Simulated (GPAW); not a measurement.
Two runs for the F K edge of atom 2 in CaF2 (Fluorite, Fm-3m). Run A: GPAW, revPBE, full core hole (charged cell), 18-atom cell with 6.7 Å between holes, 3×3×3 k points, dipole transitions, Gaussian full width 0.9 eV up to 4 eV, rising linearly to 3.5 eV at 25 eV. Run B has a fault in its input.

Energy from the lowest empty level; intensity scaled to a mean of 1 over the first 20 eV:

```csv
E (eV),A,B
-2.0,0.00,0.00
-1.5,0.00,0.00
-1.0,0.00,0.00
-0.5,0.00,0.00
0.0,0.07,0.00
0.5,0.80,0.16
1.0,2.06,3.98
1.5,1.38,0.00
2.0,0.98,0.95
2.5,2.05,2.35
3.0,2.42,5.08
3.5,1.24,0.23
4.0,0.48,0.36
4.5,0.44,0.24
5.0,0.49,1.91
5.5,0.56,1.71
6.0,0.69,0.90
6.5,0.88,0.01
7.0,1.20,1.19
7.5,1.43,0.00
8.0,1.33,2.86
8.5,1.09,0.36
9.0,1.06,0.37
9.5,1.22,1.60
10.0,1.30,3.20
10.5,1.19,3.26
11.0,0.97,0.16
11.5,0.81,2.08
12.0,0.73,0.08
12.5,0.70,0.91
13.0,0.69,1.95
13.5,0.74,1.00
14.0,0.82,0.41
14.5,0.90,1.71
15.0,0.95,1.06
15.5,0.94,2.60
16.0,0.92,1.11
16.5,0.91,0.51
17.0,0.91,0.24
17.5,0.91,0.32
18.0,0.90,1.17
18.5,0.87,0.90
19.0,0.81,0.91
19.5,0.73,1.13
20.0,0.66,0.72
20.5,0.58,0.34
21.0,0.52,0.89
21.5,0.47,0.45
22.0,0.44,0.33
22.5,0.43,0.19
23.0,0.46,0.27
23.5,0.52,0.00
24.0,0.62,0.35
24.5,0.75,0.65
25.0,0.89,0.22
25.5,1.05,0.87
26.0,1.19,1.36
26.5,1.32,1.45
27.0,1.43,0.72
27.5,1.49,0.26
28.0,1.52,1.49
28.5,1.51,2.03
29.0,1.48,1.10
29.5,1.43,1.85
```

**Question.** What went wrong in run B?

The broadening is far too small for the k mesh. Against the first run the r.m.s. difference is 69 %. Another feature, at 1.1 eV (8.48), becomes the highest below 16 eV; the one at 2.8 eV (2.51) is now at 2.9 eV (5.29). Other settings could leave a like mark; this is the one that was changed.

What the underlying runs cost (GPAW, revPBE, CaF2, cutoff 500 eV), all on 4 MPI ranks of Arm Neoverse V2, shared host:

| run | atoms | k-mesh | spectrum's k-mesh | empty bands | core hole | wall time |
| --- | --- | --- | --- | --- | --- | --- |
| SCF | 3 | 8×8×8 | – | – | – | 4 s |
| core-level spectrum | 18 | 3×2×3 | 3×3×3 | 148 | FCH | 2.5 min |
| core-level spectrum (altered settings) | 18 | 3×2×3 | 3×3×3 | 148 | FCH | 2.5 min |

[Banner, clock and machine lines of the logs are left out without a mark of their own.]

[Logs are printed without paths, hosts, clocks, repeated set-up lines and the standing remarks that a program may print on its own settings, such as how far it seeks lower states.]

[Hosts, paths, dates, database ids (printed as entryN), source tags and the programs' standing remarks are cut or masked in the printed files.]

[Lists of maxima count a maximum above −3 eV only where it reaches 4 % of the highest in the window and stands out from its surroundings by 2 % of it (1.5 % where it reaches 55 %); shoulders and weaker maxima are passed over, and of the rest the first, up to two pre-edge ones and the few strongest are named.]
